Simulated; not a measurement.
# Isotope coefficient of the superconducting transition in bcc tantalum with a phonon-dependent Coulomb pseudopotential

Natural tantalum consists almost wholly of one isotope, so its isotope effect is far easier to calculate than to measure. The isotope coefficient α = −d ln T_c/d ln M is ½ if the atomic mass M only sets the phonon scale. The Coulomb repulsion lowers it, because slower phonons let the electrons avoid each other better. The question is how large this reduction is for the body-centred cubic metal.

## From the gap equation to T_c

The start is the linearised isotropic Eliashberg equation at T_c, with frequencies written as energies and ω_m = (2m + 1)πk_BT_c:

Z_n Δ_n = πk_BT_c Σ_m (λ_nm − μ) Δ_m/|ω_m|

The two-square-well approximation replaces the phonon attraction by a constant λ when both frequencies lie below one phonon energy ω, and by zero otherwise. The repulsion μ acts up to an electronic energy E_el. The gap is Δ₁ below ω and Δ₂ above it, with Z = 1 + λ below and Z = 1 above.

The inner sum has N = ω/(2πk_BT_c) terms of each sign. For large N, with γ Euler's constant,

L = Σ_{m=0}^{N−1} 2/(2m + 1) = ln(4N) + γ = ln[2e^γ ω/(πk_BT_c)]

The outer sum becomes an integral:

ℓ = ∫_ω^{E_el} dω′/ω′ = ln(E_el/ω)

The two gap equations are then

(1 + λ)Δ₁ = (λ − μ)LΔ₁ − μℓΔ₂

Δ₂ = −μLΔ₁ − μℓΔ₂

The second gives Δ₂ = −μ\*LΔ₁, with

μ\* = μ/[1 + μ ln(E_el/ω)]

Inserted in the first, and with μ(1 − μ\*ℓ) = μ\*, this leaves 1 + λ = (λ − μ\*)L, or

k_BT_c = (2e^γ/π) ω exp[−(1 + λ)/(λ − μ\*)]

McMillan's formula keeps this structure, with numbers fitted to numerical solutions of the Eliashberg equations:

k_BT_c = Aω exp[−1.04(1 + λ)/D], D = λ − μ\*(1 + 0.62λ)

Here A is a pure number that doesn't depend on mass.

## Where the mass enters

In the harmonic approximation, ω² is an eigenvalue of the force-constant matrix divided by M. Every phonon energy therefore scales as M^(−1/2), and M⟨ω²⟩ contains force constants only. The coupling λ = η/(M⟨ω²⟩), with η a purely electronic factor, does not depend on M. With a fixed exponent, T_c ∝ M^(−1/2) and α = ½.

The pseudopotential does change. From 1/μ\* = 1/μ + ln(E_el/ω),

dμ\*/d ln ω = μ\*²

McMillan's exponent responds at the rate

∂ ln T_c/∂μ\* = −1.04(1 + λ)(1 + 0.62λ)/D²

Since d ln ω = −½ d ln M, the two effects combine to

α = ½[1 − 1.04(1 + λ)(1 + 0.62λ)μ\*²/D²]

The same differentiation of the two-square-well result gives

α_sw = ½[1 − (1 + λ)μ\*²/(λ − μ\*)²]

Both return to ½ when μ\* vanishes. Neither needs ω or E_el separately.

| quantity | symbol | value | unit | origin |
| --- | --- | --- | --- | --- |
| coupling constant | λ | 0.9372 | – | computed [1] |
| Coulomb pseudopotential | μ^* | 0.13 | – | chosen condition |
| transition temperature from the isotropic Eliashberg equations | T_c | 7.46 | K | computed [1] |
| relative increase of all atomic masses | δM/M | 3 | % | chosen condition |
| meshes of the full calculation: k mesh of the density; phonon wavevectors solved; fine mesh of the Fermi-surface sums (the scattering mesh) | meshes | 18×18×18; 6×6×6; 24×24×24 | – | computed [1] |
| λ on a scattering mesh of half the divisions, relative to the full mesh | δλ | 5.2 | % | computed [1] |
| density of states on that coarser mesh, relative to the full mesh | δN | 6.1 | % | computed [1] |
| measured transition temperature, for scale: Tc of pure Ta metal, literature | T_c^exp | 4.4 | K | measured [2] |
| volume per atom of the cell used | V_calc | 18.23 | Å³ | computed [1] |
| volume per atom of the measured cell | V_exp | 18.01 | Å³ | cell of a diffraction study, from a crystallographic database (temperature not stated) |

[1] Computed: unnamed code, DFT PBE, scalar-relativistic, plane waves, PAW.

[2] Measured: "Superconductivity in Metal-Rich Chalcogenide Ta2Se" (2020, arXiv:2006.11895); pure metal, earlier report.

## The numbers

The denominator of McMillan's exponent is

D = 0.9372 − 0.1300 × (1 + 0.62 × 0.9372) = 0.7317

The sensitivity of ln T_c to the pseudopotential is

−∂ ln T_c/∂μ\* = 1.04 × (1 + 0.9372) × (1 + 0.62 × 0.9372)/0.7317² = 5.950

The Coulomb correction is

c = 5.950 × 0.1300² = 0.101

McMillan's form therefore gives

α = 0.5 × (1 − 0.101) = 0.450

For the two-square-well form, (1 + λ)μ\*² = 0.03274 and (λ − μ\*)² = 0.8072² = 0.6516, so

α_sw = 0.5 × (1 − 0.03274/0.6516) = 0.475

For a mass increase of 3 %, McMillan's coefficient and the computed T_c give

δT_c = −0.450 × (3/100) × 7.46 K ≈ −0.10 K

The Coulomb correction is only about a tenth of this shift, roughly 0.01 K. A numerical test by changing the mass must resolve T_c to about a millikelvin.

## How firm the values are

The pseudopotential is chosen, not computed, and it matters most. Differentiating c gives

d ln c/dμ\* = 2/μ\* + 2(1 + 0.62λ)/D ≈ 20

so dα/dμ\* ≈ −1. The choice also has a hidden convention. If 0.13 belongs to a frequency cutoff about ten times the phonon energy, the law for μ\* turns it into about 0.10 at the phonon scale, and α rises by 0.02 to 0.03.

The coupling matters less:

d ln c/dλ = 1/(1 + λ) + 0.62/(1 + 0.62λ) − 2(1 − 0.62μ\*)/D ≈ −1.6

This means dα/dλ ≈ 0.08. Halving the divisions of the scattering mesh raises λ by 5.2 %, which would move α by only about 0.004.

The two forms differ by 0.025, a fair measure of the doubt in the formula itself. Anharmonic corrections should be small for so heavy an atom.

The real metal calls for more caution. The computed T_c of 7.46 K lies well above the measured 4.4 K, a difference of about 0.5 in ln T_c. If λ is too large, the slope ∂ ln T_c/∂λ = 1.04(1 + 0.38μ\*)/D² ≈ 2, which steepens as λ falls, asks for a reduction of roughly 0.2, and α falls by about 0.02. If μ\* is too small instead, it must rise by roughly 0.07, and α falls by roughly 0.1. The measured T_c alone can't separate these causes, but both lower α.

## Committed values

For the λ and μ\* used here:

- **McMillan's form:** α = 0.45 ± 0.03. The bar covers the cutoff convention and the difference between the two forms.
- **Two-square-well form:** α = 0.475 ± 0.03. The doubt leans downward, because this form omits the strengthening of the repulsive term by 0.62λ.

Against a measurement on real tantalum, the lower side of either bar should be widened to about 0.1, because of the overestimated T_c.

## One bar held, one did not

| quantity | estimate | reference | unit | estimate less reference |
| --- | --- | --- | --- | --- |
| isotope coefficient, McMillan's form | 0.450 | 0.441 (a) | – | +0.0090 (+2.0 %) |
| isotope coefficient, two-square-well form | 0.475 | 0.441 (a) | – | +0.034 (+7.7 %) |

(a) Full calculation, as in [1].

McMillan's form held well within its bar of 0.03. The two-square-well form missed by 0.034, just outside its own. I had said that its doubt leaned downward, yet gave it a symmetric bar that was too narrow on that side.

The percentages flatter both forms, because the ½ is built in. The real test is the reduction below ½: 0.059 in the full calculation, 0.050 from McMillan's form and only 0.025 from the two-square-well form, less than half of what is needed.

Of the latter's miss, 0.025 is the difference between the two forms, and so comes from leaving out McMillan's fitted numbers, chiefly the 0.62λ. The remaining 0.009 is common to both, and it comes from the fitted formula. In the full calculation ln T_c falls with μ\* at a rate of about 7, against 5.950 in McMillan's form. Multiplied by μ\*²/2, the steeper rate gives the full reduction of 0.059. The cutoff convention plays no part, because the full calculation sets μ\* at the phonon scale.

## What the test leaves open

Formula and reference share the same λ and μ\*, so the unconverged scattering mesh and the neglected spin-orbit coupling can't explain the misses. They do affect the prediction for real tantalum, as does the chosen μ\*. The computed T_c is still well above the measured one, so the warning that the metal's α may be lower by about 0.1 stands untested. Anharmonicity and spin fluctuations are missing from both sides. The starting structure came from the Crystallography Open Database; the cell volume is close to the measured one and is no large source of error.

The example supports a rule of thumb: for λ near 1 and μ\* near 0.13, the Coulomb repulsion takes about a tenth off the isotope coefficient, leaving about 0.45. The reduction grows roughly as (μ\*/D)², so the rule fails for weakly coupled metals, where D is small and α can fall far below ½. It also assumes harmonic phonons and a single isotropic gap.

Measured cost of this study's runs, whether or not they are used above (PBE, Ta, 1 atom, cutoff 420 eV), all on 4 threads of Arm Neoverse V2, shared host:

| run | k-mesh | q-mesh | dense mesh | wall time |
| --- | --- | --- | --- | --- |
| cell relaxation | 12×12×12 | – | – | 1.3 s |
| DFPT phonons and electron-phonon coupling | 18×18×18 | 6×6×6 | 24×24×24 | 11 min |
